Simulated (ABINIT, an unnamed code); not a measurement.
# SiO2 (Quartz): one GW calculation in two programs, part 2 of 2

Wanted: a cross-check of GW on SiO2 (Quartz) between programs and kinds of potentials.

ABINIT 10.8.3 and the unnamed code; LDA and many-body steps on it, plane waves. Known limits of the many-body steps: not at the basis limit; coarse k mesh.

So far. Step 3 (Screening, 3×3×4 mesh, 285 bands, screening to 176.9 eV): Local fields lower ε∞ by 8 %. On a Γ-centred mesh this coarse the value itself is usually too large, while a short band sum pulls it down. Step 4 (ABINIT, norm-conserving, Godby-Needs plasmon pole): The gap on the mesh goes from 5.80 eV to 8.85 eV, a correction of +3.05 eV.

**6. ABINIT, norm-conserving, contour deformation**

This step: G0W0 on LDA, plane waves, norm-conserving pseudopotentials.

run.abi

```
acell 3*1.0 Angstrom
rprim 
  4.915799999986 0.000000000003 0.000000000000
  -2.457899999996 4.257207679910 0.000000000000
  0.000000000000 0.000000000000 5.409100000000
ntypat 2
znucl 14 8
natom 9
typat 1 1 1 2 2 2 2 2 2
xred 
  0.530300000000 0.000000000000 0.333333333333
  0.000000000000 0.530300000000 0.666666666667
  0.469700000000 0.469700000000 -0.000000000000
  0.146200000000 0.414200000000 0.881000000000
  0.585800000000 0.732000000000 0.214333333333
  0.268000000000 0.853800000000 0.547666666667
  0.414200000000 0.146200000000 0.119000000000
  0.732000000000 0.585800000000 0.785666666667
  0.853800000000 0.268000000000 0.452333333333
pp_dirpath "pseudos"
pseudos "Si.upf, O.upf"
ecut 36
ngkpt 3 3 4
nshiftk 1
shiftk 0 0 0
kptopt 1
chksymbreak 0
istwfk *1
occopt 1
irdwfk 1
optdriver 4
nband 285
gwcalctyp 2
ecutsigx 36
symsigma 1
nkptgw 2
kptgw 
  0.3333333333 0.3333333333 0.0000000000
  0.0000000000 0.0000000000 0.0000000000
bdgw 
  22 26
  23 27
ecuteps 6.5
irdscr 1
gwmem 01
indata_prefix "in"
outdata_prefix "out"
tmpdata_prefix "tmp"
```

Launch:

```bash
$ OMP_NUM_THREADS=1 mpirun -n 16 abinit run.abi > log
```

Numbers of over 12 decimals in the logs are rounded to 6 here.

The log of the run:

```text
.Version 10.8.3 of ABINIT. v10.8.2 released Aug 2026.

 Symmetries : space group P3_1 2 1 (#152); Bravais hP (primitive hexag.)
[... echo of the input left out ...]
== DATASET  1 ==================================================================
-   mpi_nproc: 16, omp_nthreads: 1 (-1 if OMP is not activated)

--- !DatasetInfo
iteration_state: {dtset: 1, }
dimensions: {natom: 9, nkpt: 10, mband: 285, nsppol: 1, nspinor: 1, nspden: 1, mpw: 7935, }
cutoff_energies: {ecut:  36.0, pawecutdg:  -1.0, }
electrons: {nelect:   4.80000000E+01, charge:   0.00000000E+00, occopt:   1.00000000E+00, tsmear:   1.00000000E-02, }

 SIGMA: Calculation of the GW corrections

 Based on a program developped by R.W. Godby, V. Olevano, G. Onida, and L. Reining.
 Incorporated in ABINIT by V. Olevano, G.-M. Rignanese, and M. Torrent.
.Using double precision arithmetic ; gwpc =  8

[... cell and pseudopotentials left out ...]
--------------------------------------------------------------------------------

 ==== K-mesh for the wavefunctions ====
 Number of points in the irreducible wedge :    10
[... list of points left out ...]
 Together with  6 symmetry operations and time-reversal symmetry
 yields    36 points in the full Brillouin Zone.

 ==== Q-mesh for screening function ====
 Number of points in the irreducible wedge :    10
[... list of points left out ...]
 Together with  6 symmetry operations and time-reversal symmetry
 yields    36 points in the full Brillouin Zone.

 vcoul_init : cutoff-mode = AUXILIARY_FUNCTION
 q-points for optical limit:   1
     1)      0.000010    0.000020    0.000030
 setmesh: FFT mesh size selected  =    45x   45x   60
          total number of points  =       121500

 Number of electrons calculated from density =   48.0000; Expected =   48.0000
[...]
number of omega for Sigma on real axis              0
 max omega for Sigma on real axis  [eV]           0.00
 zcut for avoiding poles [eV]                     0.10

 EPSILON^-1 parameters (SCR file):
 dimension of the eps^-1 matrix on file            575
 dimension of the eps^-1 matrix used               575
 number of plane-waves for wavefunctions          7935
 number of bands                                   285
 number of q-points in IBZ                          10
 number of frequencies                              24
 number of real frequencies                         16
 number of imag frequencies                          8

 matrix elements of self-energy operator (all in [eV])

 Perturbative Calculation

--- !SelfEnergy_ee
iteration_state: {dtset: 1, }
kpoint     : [   0.333,    0.333,    0.000, ]
spin       : 1
KS_gap     :    8.700
QP_gap     :   12.081
Delta_QP_KS:    3.381
data: !SigmaeeData |
     Band     E0 <VxcDFT>   SigX SigC(E0)      Z dSigC/dE  Sig(E)    E-E0       E
       22  -0.320 -19.498 -25.443   3.878   0.801  -0.248 -21.154  -1.656  -1.976
       22   0.000   0.000   0.000   0.000   0.000   0.000   0.000   0.000   0.000
       23  -0.320 -19.498 -25.443   3.878   0.801  -0.248 -21.154  -1.656  -1.976
[...]
--- !SelfEnergy_ee
iteration_state: {dtset: 1, }
kpoint     : [   0.000,    0.000,    0.000, ]
spin       : 1
KS_gap     :    6.125
QP_gap     :    9.227
Delta_QP_KS:    3.102
data: !SigmaeeData |
     Band     E0 <VxcDFT>   SigX SigC(E0)      Z dSigC/dE  Sig(E)    E-E0       E
[...]
27   9.156 -10.834  -5.317  -3.534   0.856  -0.168  -9.137   1.697  10.853
       27   0.000   0.000   0.000  -0.000   0.000   0.000  -0.000  -0.000  -0.000

== END DATASET(S) ==============================================================
================================================================================

 -outvars: echo values of variables after computation  --------
           etotal      0.0000000000E+00
            nband         285
             nkpt          10
          spgroup         152
 [... the other variables as echoed above ...]

 Calculation completed.
```

This step gave:

```yaml
g0w0_gap_on_the_points_computed: 8.862 eV
starting_gap_on_the_mesh: 5.801 eV
k_of_the_valence_top: 0.3333, 0.3333, 0
k_of_the_conduction_bottom: 0, 0, 0
z_at_the_valence_top: 0.803
z_at_the_conduction_bottom: 0.863
least_direct_g0w0_gap_on_the_computed_points: 9.227 eV
```

Against G0W0 in ABINIT (3×3×4 mesh, 285 bands, screening to 176.9 eV, Godby-Needs plasmon pole), the gap moves by +0.015 eV.

**7. The unnamed code, norm-conserving, Godby-Needs plasmon pole**

This step: unnamed code; G0W0 on LDA, plane waves, norm-conserving pseudopotentials.

G0W0 replaces the xc potential by the self-energy, built once from these orbitals. Only a window of levels is corrected, while the sums run over the empty bands that the input names.

input.yaml

```yaml
crystal:
  lattice:
    - [4.9158, 0.0, 0.0]
    - [-2.4579, 4.2572076799, 0.0]
    - [0.0, 0.0, 5.4091]
  atoms:
    - { symbol: Si, position: [0.5303, 0.0, 0.3333333333] }
    - { symbol: Si, position: [0.0, 0.5303, 0.6666666667] }
    - { symbol: Si, position: [0.4697, 0.4697, 0.0] }
    - { symbol: O, position: [0.1462, 0.4142, 0.881] }
    - { symbol: O, position: [0.5858, 0.732, 0.2143333333] }
    - { symbol: O, position: [0.268, 0.8538, 0.5476666667] }
    - { symbol: O, position: [0.4142, 0.1462, 0.119] }
    - { symbol: O, position: [0.732, 0.5858, 0.7856666667] }
    - { symbol: O, position: [0.8538, 0.268, 0.4523333333] }
kpoints:
  mp_grid: { grid: [3, 3, 4] }
hamiltonian:
  xc: lda
  pseudopotentials: { kind: nc, accuracy: standard }
scf:
  occupations: { method: fixed }
gw:
  n_empty_bands: 261
  ecut_chi: 176.87
  qp_bands: [v2, c2]
  qp_kpoints: [[0.3333333333333, 0.3333333333333, 0.0], [0.0, 0.0, 0.0]]
  screening: { model: godby_needs }
  pair_densities: pseudo
  plasmon_pole_fit_frequency: 24.18
basis:
  ecutwfc: 979.61
```

Launch:

```bash
$ dft run input.yaml --threads 16 --pin off --max-ram 29491MiB --backend cpu --events-out ev --progress --plain --runs-dir out
```

The log of the run:

```text
Warning: basis.ecutwfc = 979.61 eV is below the records' recommended 1142.878222 eV, and the density's cutoff is lower with it unless basis.ecutrho_ratio is high enough to keep the records' density cutoff: compare with a run at a higher cutoff
Engine: dft, aarch64-unknown-linux-gnu
Pseudopotentials: kind: nc
Pseudopotential: Si, nc, valence charge 4, recommended cutoff 435.38218 eV (normal), Si.nc.paw (PseudoDojo's, or run here from an input of PseudoDojo's; its table is named by hamiltonian.pseudopotentials.accuracy)
Pseudopotential: O, nc, valence charge 6, recommended cutoff 1142.878222 eV (normal), O.nc.paw (PseudoDojo's, or run here from an input of PseudoDojo's; its table is named by hamiltonian.pseudopotentials.accuracy)
Functional definition: SPW92
  exchange = slater_x
  correlation = pw_c
Crystal: 9 atoms, lattice volume = 113.199 Å³
Basis set: ecut = 979.61 eV, 7935 PW (Γ)
Bands: 33, of which v1, the nominal top of the filled ones, is band 24 counted from 1 (23 counted from 0)
Symmetry: 6 space group operations
Space group: P3121 (ITA 152), of the structure as read, at distance tolerance 4.8e-5 Å
k-points: 10 of 36 (time reversal used)
Non-local potential: Si, projectors of the file, l = 0: 2, l = 1: 2, l = 2: 2
Non-local potential: O, projectors of the file, l = 0: 2, l = 1: 2, l = 2: 1
Initial density: superposition of atomic densities (chi_scale 0.1, normalization cell, long waves kept (reshape's long-wave potential 0.01 eV rms))
Initial wavefunctions: pseudopotential atomic-orbital guess
Functional: x = slater, c = lda
SCF iter   1: F=—  HF=-3061.789972 eV  |F-HF|=—  |Δ(HF+E_count)|=         —  Δρ=1.34e-1  dr2=1.75e1  ethr=3.10e-3  ⟨swp⟩=4.9  Hψ=1495  notcnv=0  defer=56
preconditioner: auto → Resta (q_TF=auto, 2.365 Å⁻¹)  ε∞=2.8  [insulator: Δε(μ)=7.421 eV  Ē_g=18.110 eV  n_scr=22 (ndim 8)  ℏωp=24.2 eV  f_vac=0.003  ε∞_Penn≈2.8]
SCF iter   2: F=—  HF=-3056.380394 eV  |F-HF|=—  |Δ(HF+E_count)|=    5.41e0  Δρ=4.34e-2  dr2=9.06e-1  ethr=3.10e-3  ⟨swp⟩=4.3  Hψ=977  notcnv=0  defer=56
SCF iter   3: F=—  HF=-3056.168999 eV  |F-HF|=—  |Δ(HF+E_count)|=   2.11e-1  Δρ=2.05e-2  dr2=2.51e-1  ethr=1.89e-3  ⟨swp⟩=1.9  Hψ=324  notcnv=0  defer=64
SCF iter   4: F=—  HF=-3056.109056 eV  |F-HF|=—  |Δ(HF+E_count)|=   5.99e-2  Δρ=1.73e-3  dr2=1.95e-3  ethr=5.23e-4  ⟨swp⟩=3.2  Hψ=531  notcnv=0  defer=69
SCF iter   5: F=—  HF=-3056.110031 eV  |F-HF|=—  |Δ(HF+E_count)|=   9.76e-4  Δρ=4.60e-4  dr2=1.70e-4  ethr=4.07e-6  ⟨swp⟩=2.7  Hψ=602  notcnv=0  defer=69
SCF iter   6: F=—  HF=-3056.109981 eV  |F-HF|=—  |Δ(HF+E_count)|=   5.03e-5  Δρ=8.29e-5  dr2=8.52e-6  ethr=3.55e-7  ⟨swp⟩=2.4  Hψ=506  notcnv=0  defer=68
SCF iter   7: F=—  HF=-3056.109984 eV  |F-HF|=—  |Δ(HF+E_count)|=   3.23e-6  Δρ=1.55e-5  dr2=2.02e-7  ethr=1.77e-8  ⟨swp⟩=2.0  Hψ=513  notcnv=0  defer=68
SCF iter   8: F=-3056.109984 eV  HF=-3056.109984 eV  |F-HF|=2.52e-10  |Δ(HF+E_count)|=   1.82e-7  Δρ=3.28e-6  dr2=8.83e-9  ethr=2.08e-10  ⟨swp⟩=14.6  Hψ=1864  notcnv=0
SCF 1 converged in 8 iterations: F = -3056.109984 eV  dr2 = 8.83e-9
NSCF: frozen V_eff on 10 k-points
G₀W₀ screening: q 1/10
[... further progress lines ...]
NSCF: frozen V_eff on 1 k-points
NSCF: frozen V_eff on 1 k-points
SCF converged after 8 iterations
Free energy (F): -3056.109984 eV
Harris-Foulkes:  -3056.109984 eV  (|F-HF|=2.52e-10)
Internal energy: -3056.109984 eV  (E = F + TS)
E sigma→0 (E₀):  -3056.109984 eV
Fermi energy:    2.172376 eV
--- Per-component energies (eV) ---
  E_band       = -220.389827
  E_kinetic    = 1999.113511
  E_local      = -2977.853935  (includes V_loc(G=0)·N_el)
  E_nonlocal   = -416.921886
  E_hartree    = 1043.780912
  E_xc         = -815.253683
  E_vxc        = -912.290138  (∫ρ·V_xc dr)
  E_ewald      = -1888.974903
  E_smearing   = -0.000000  (= −TS)
  E_closure    = -0.000000  (closes the sum)
  Σ components = -3056.109984   (vs F -3056.109984, Δ=0.00e0)
--- Band table (eV; the first three rows and the last of 10) ---
  k-point 0: bands = [... 20 lower, 1.1629, 1.4810, 1.8482, 1.8482, 7.9737, 11.2102, 11.2102, 11.6830, ... 5 higher]
  k-point 1: bands = [... 20 lower, 1.0808, 1.6365, 1.9469, 2.0773, 8.5662, 11.0743, 11.1227, 11.1692, ... 5 higher]
  k-point 2: bands = [... 20 lower, 0.9422, 1.9616, 1.9616, 2.0853, 9.8997, 9.8997, 10.8997, 11.6700, ... 5 higher]
  k-point 9: bands = [... 20 lower, 1.2217, 1.3958, 1.5755, 1.5755, 11.0708, 11.6822, 11.6822, 12.0289, ... 5 higher]
--- G₀W₀: ω_p = 24.1800 eV, 36 q-points, 261 empty bands' worth ---
  eigenvalues of the whole cell's RPA ε∞ on this k-mesh (on a slab, of 1 + 4πα/V) = 2.3721, 2.3721, 2.4019; static W/v taken at q = 0 is 0.420843
  GN-PPA: 3742102/13133941 pairs with Re ω̃² < 0 across q-mesh
  bands read: the sum over 285 bands ends inside a degenerate multiplet in 1 slot, whose members it reads at an even weight; the widest, k=7: bands 285 to 286 (counted from 1) at 1/2 each
    ik  band        ε_KS         Σx   Σc(E_QP)       V_xc       Z   E_QP_lin       E_QP  E_QP is
     0    23      1.8482   -25.3587     4.3249   -19.2807  0.8110     0.0775     0.0952  root
     0    24      1.8482   -25.3587     4.3249   -19.2807  0.8110     0.0775     0.0952  root
     0    25      7.9737    -6.5042    -3.4043   -11.3093  0.8651     9.3818     9.3745  root
     0    26     11.2102    -5.3173    -3.8681   -10.8337  0.8608    12.8703    12.8586  root
     7    23      1.7338   -25.6656     4.4045   -19.4981  0.8096    -0.0473    -0.0292  root
     7    24      2.1724   -25.9069     4.3589   -19.8400  0.8103     0.4480     0.4645  root
     7    25     10.8720    -7.1260    -3.7157   -12.5694  0.8544    12.6125    12.5996  root
     7    26     10.8720    -7.1260    -3.7157   -12.5694  0.8544    12.6125    12.5996  root
```

Run time: 51 s. Hardware: 16 threads; peak memory 5.4 GiB; 12 min of CPU time.

This step gave:

```yaml
g0w0_gap_on_the_points_computed: 8.910 eV
starting_gap_on_the_mesh: 5.801 eV
z_at_the_valence_top: 0.8103
z_at_the_conduction_bottom: 0.8651
k_of_the_valence_top: 0.3333, 0.3333, 0
k_of_the_conduction_bottom: 0, 0, 0
gap_by_the_linearised_equation: 8.934 eV
```

Against G0W0 in ABINIT (3×3×4 mesh, 285 bands, screening to 176.9 eV, Godby-Needs plasmon pole), the gap moves by +0.063 eV.

**8. The unnamed code, PAW, contour deformation**

This step: G0W0 on LDA, plane waves, PAW.

input.yaml: that of step 7 with these lines changed.

```diff
@@ -19,3 +19,2 @@
   xc: lda
-  pseudopotentials: { kind: nc, accuracy: standard }
 scf:
@@ -27,6 +26,2 @@
   qp_kpoints: [[0.3333333333333, 0.3333333333333, 0.0], [0.0, 0.0, 0.0]]
-  screening: { model: godby_needs }
-  pair_densities: pseudo
-  plasmon_pole_fit_frequency: 24.18
-basis:
-  ecutwfc: 979.61
+  screening: { model: contour_deformation }
```

The log of the run:

```text
[...]
Crystal: 9 atoms, lattice volume = 113.199 Å³
Basis set: ecut = 420 eV, 2209 PW (Γ)
Bands: 33, of which v1, the nominal top of the filled ones, is band 24 counted from 1 (23 counted from 0)
Symmetry: 6 space group operations
[...]
k-points: 10 of 36 (time reversal used)
[...]
SCF iter   1: F=—  HF=-5168.209716 eV  |F-HF|=—  |Δ(HF+E_count)|=         —  Δρ=1.40e-2  dr2=1.98e-1  ethr=1.77e-3  ⟨swp⟩=4.9  Hψ=1510  notcnv=0  defer=63
[...]
SCF iter   6: F=-5168.151245 eV  HF=-5168.151245 eV  |F-HF|=2.85e-8  |Δ(HF+E_count)|=   4.33e-7  Δρ=5.21e-6  dr2=2.44e-8  ethr=2.08e-10  ⟨swp⟩=11.4  Hψ=1427  notcnv=0
SCF 1 converged in 6 iterations: F = -5168.151245 eV  dr2 = 2.44e-8
[...]
NSCF: frozen V_eff on 10 k-points
G₀W₀ screening: q 1/10
[... further progress lines ...]
[...]
SCF converged after 6 iterations
Free energy (F): -5168.151245 eV
[...]
Internal energy: -5168.151245 eV  (E = F + TS)
E sigma→0 (E₀):  -5168.151245 eV
Fermi energy:    2.193748 eV
[...]
--- Band table (eV; the first three rows and the last of 10) ---
  k-point 0: bands = [... 20 lower, 1.1787, 1.5006, 1.8686, 1.8686, 7.9425, 11.2106, 11.2106, 11.6843, ... 5 higher]
  k-point 1: bands = [... 20 lower, 1.1006, 1.6553, 1.9662, 2.0979, 8.5412, 11.0665, 11.1197, 11.1711, ... 5 higher]
  k-point 2: bands = [... 20 lower, 0.9654, 1.9804, 1.9804, 2.1042, 9.8854, 9.8854, 10.8930, 11.6746, ... 5 higher]
  k-point 9: bands = [... 20 lower, 1.2426, 1.4179, 1.5955, 1.5955, 11.0662, 11.6832, 11.6832, 12.0189, ... 5 higher]
--- G₀W₀: contour deformation, 5 samples at zero and on the imaginary axis and 2 off it, 36 q-points, 261 empty bands' worth ---
[...]
0    23      1.8686   -26.1758     4.2362   -20.4056  0.8023     0.3149     0.3346  root
     0    24      1.8686   -26.1758     4.2362   -20.4056  0.8023     0.3149     0.3346  root
     0    25      7.9425    -7.7145    -3.4292   -12.7239  0.8633     9.5355     9.5228  root
     0    26     11.2106    -6.5835    -3.9259   -12.4367  0.8560    13.1616    13.1378  root
     7    23      1.7547   -26.5051     4.3112   -20.6542  0.8009     0.1950     0.2151  root
     7    24      2.1937   -26.7608     4.2609   -21.0127  0.8024     0.6886     0.7065  root
     7    25     10.8653    -8.3629    -3.7775   -14.0745  0.8496    12.8234    12.7994  root
     7    26     10.8653    -8.3629    -3.7775   -14.0745  0.8496    12.8234    12.7994  root
```

The job ended after 61 s (16 threads; peak memory 2.8 GiB; 14 min of CPU time).

Numbers from this step:

```
G0W0 gap on the points computed : 8.816 eV
starting gap on the mesh        : 5.749 eV
Z at the valence top            : 0.8024
Z at the conduction bottom      : 0.8633
k of the valence top            : 0.3333, 0.3333, 0
k of the conduction bottom      : 0, 0, 0
gap by the linearised equation  : 8.847 eV
```

Against G0W0 in ABINIT (3×3×4 mesh, 285 bands, screening to 176.9 eV, contour deformation), the gap moves by −0.046 eV.

**9. The unnamed code, norm-conserving, contour deformation**

This step: G0W0 on LDA, plane waves, norm-conserving pseudopotentials.

input.yaml: that of step 8 with these lines changed.

```diff
@@ -19,2 +19,3 @@
   xc: lda
+  pseudopotentials: { kind: nc, accuracy: standard }
 scf:
@@ -27 +28,4 @@
   screening: { model: contour_deformation }
+  pair_densities: pseudo
+basis:
+  ecutwfc: 979.61
```

The log of the run:

```text
[...]
Crystal: 9 atoms, lattice volume = 113.199 Å³
Basis set: ecut = 979.61 eV, 7935 PW (Γ)
Bands: 33, of which v1, the nominal top of the filled ones, is band 24 counted from 1 (23 counted from 0)
Symmetry: 6 space group operations
[...]
k-points: 10 of 36 (time reversal used)
[...]
0    25      7.9737    -6.5042    -3.4187   -11.3093  0.8622     9.3698     9.3601  root
     0    26     11.2102    -5.3173    -3.9010   -10.8337  0.8554    12.8420    12.8257  root
     7    23      1.7338   -25.6656     4.3689   -19.4981  0.8018    -0.0927    -0.0647  root
     7    24      2.1724   -25.9069     4.3179   -19.8400  0.8034     0.3982     0.4235  root
     7    25     10.8720    -7.1260    -3.7479   -12.5694  0.8492    12.5855    12.5674  root
     7    26     10.8720    -7.1260    -3.7479   -12.5694  0.8492    12.5855    12.5674  root
[key lines of the parts left out:]
SCF converged after 8 iterations
Free energy (F): -3056.109984 eV
Fermi energy:    2.172376 eV
```

The job ended after 100 s (16 threads; peak memory 5.4 GiB).

This step gave:

```yaml
g0w0_gap_on_the_points_computed: 8.937 eV
starting_gap_on_the_mesh: 5.801 eV
k_of_the_valence_top: 0.3333, 0.3333, 0
k_of_the_conduction_bottom: 0, 0, 0
gap_by_the_linearised_equation: 8.972 eV
```

Against G0W0 in ABINIT (3×3×4 mesh, 285 bands, screening to 176.9 eV, contour deformation), the gap moves by +0.075 eV.

**10. The runs together**

Times are wall times on the hardware named with each run. The host was busy with other work, so they are no guide to cost.

```tsv
run	mesh	bands	screening cutoff (eV)	DFT gap (eV)	gap on the mesh (eV)	direct (eV)	ε∞ used	time
ABINIT, norm-conserving, Godby-Needs plasmon pole	3×3×4	285	176.9	5.801	8.847	9.219	2.38	-
ABINIT, norm-conserving, contour deformation	3×3×4	285	176.9	5.801	8.862	9.227	2.39	-
unnamed code, norm-conserving, Godby-Needs plasmon pole	3×3×4	285	176.87	5.801	8.910	-	2.38	51 s
unnamed code, PAW, contour deformation	3×3×4	285	176.87	5.749	8.816	-	2.40	61 s
unnamed code, norm-conserving, contour deformation	3×3×4	285	176.87	5.801	8.937	-	2.38	100 s
```

**11. Summary of results**

| Quantity | Value |
| --- | --- |
| ABINIT, norm-conserving, Godby-Needs plasmon pole | 8.847 eV |
| ABINIT, norm-conserving, contour deformation | 8.862 eV |
| unnamed code, norm-conserving, Godby-Needs plasmon pole | 8.910 eV |
| unnamed code, PAW, contour deformation | 8.816 eV |
| unnamed code, norm-conserving, contour deformation | 8.937 eV |
| known limits | not at the basis limit; coarse k mesh |

unnamed code, norm-conserving, Godby-Needs plasmon pole lies +0.063 eV from ABINIT, norm-conserving, Godby-Needs plasmon pole; the starts differ by +0.0001 eV and the shifts by +0.063 eV. The unnamed code solves the quasiparticle equation for its root while ABINIT linearises it; linearised, the unnamed code gives 8.934 eV, +0.087 eV from ABINIT. The unnamed code, PAW, contour deformation lies −0.046 eV from ABINIT, norm-conserving, contour deformation; the starts differ by −0.052 eV and the shifts by +0.007 eV. The unnamed code solves the quasiparticle equation for its root while ABINIT linearises it; linearised, the unnamed code gives 8.847 eV, −0.015 eV from ABINIT. The unnamed code, norm-conserving, contour deformation lies +0.075 eV from ABINIT, norm-conserving, contour deformation; the starts differ by +0.0001 eV and the shifts by +0.074 eV. The unnamed code solves the quasiparticle equation for its root while ABINIT linearises it; linearised, the unnamed code gives 8.972 eV, +0.110 eV from ABINIT. Rows with PAW differ in potentials and in the treatment of core-valence exchange; only pairs with norm-conserving files and the same frequency model test the programs themselves. The unnamed code builds its density on the GW mesh itself and its time holds the whole chain; ABINIT read a density from a denser mesh. Bands and cutoff are finite, so the gap is not at the basis limit. The miss can reach some tenths of an eV and take either sign; the mesh is an error of its own. In the G0W0 runs levels were corrected at 2 k points alone, so a gap called «on the mesh» is the least over those, and an edge elsewhere would be missed. The 3×3×4 mesh is coarse for this cell (its supercell is 15 Å along the shortest edge). The RPA ε∞ on it, from the LDA start, is 2.37 and 2.40; such meshes misread the long-range screening, most where the gap is narrow.

[Paths, hosts, dates, memory and timing lines, banners, echoed tables and standing remarks are left out of the program output.]

[Logs are printed without paths, hosts, clocks, repeated set-up lines and the standing remarks that a program may print on its own settings, such as how far it seeks lower states.]

[Runs of the session that timed out or met a known fault of the program may be left out.]

[Hosts, paths, dates, database ids (printed as entryN), source tags and the programs' standing remarks are cut or masked in the printed files.]

[G0W0 gaps are taken among the corrected bands and points alone; a level outside them can change the order at an edge.]

[Where the unnamed code stands beside ABINIT at settings called matched, ABINIT's density can come from a denser mesh and the files from another edition; pairs whose starting gaps differed by over 0.03 eV were left out, so agreement reads better than it is.]
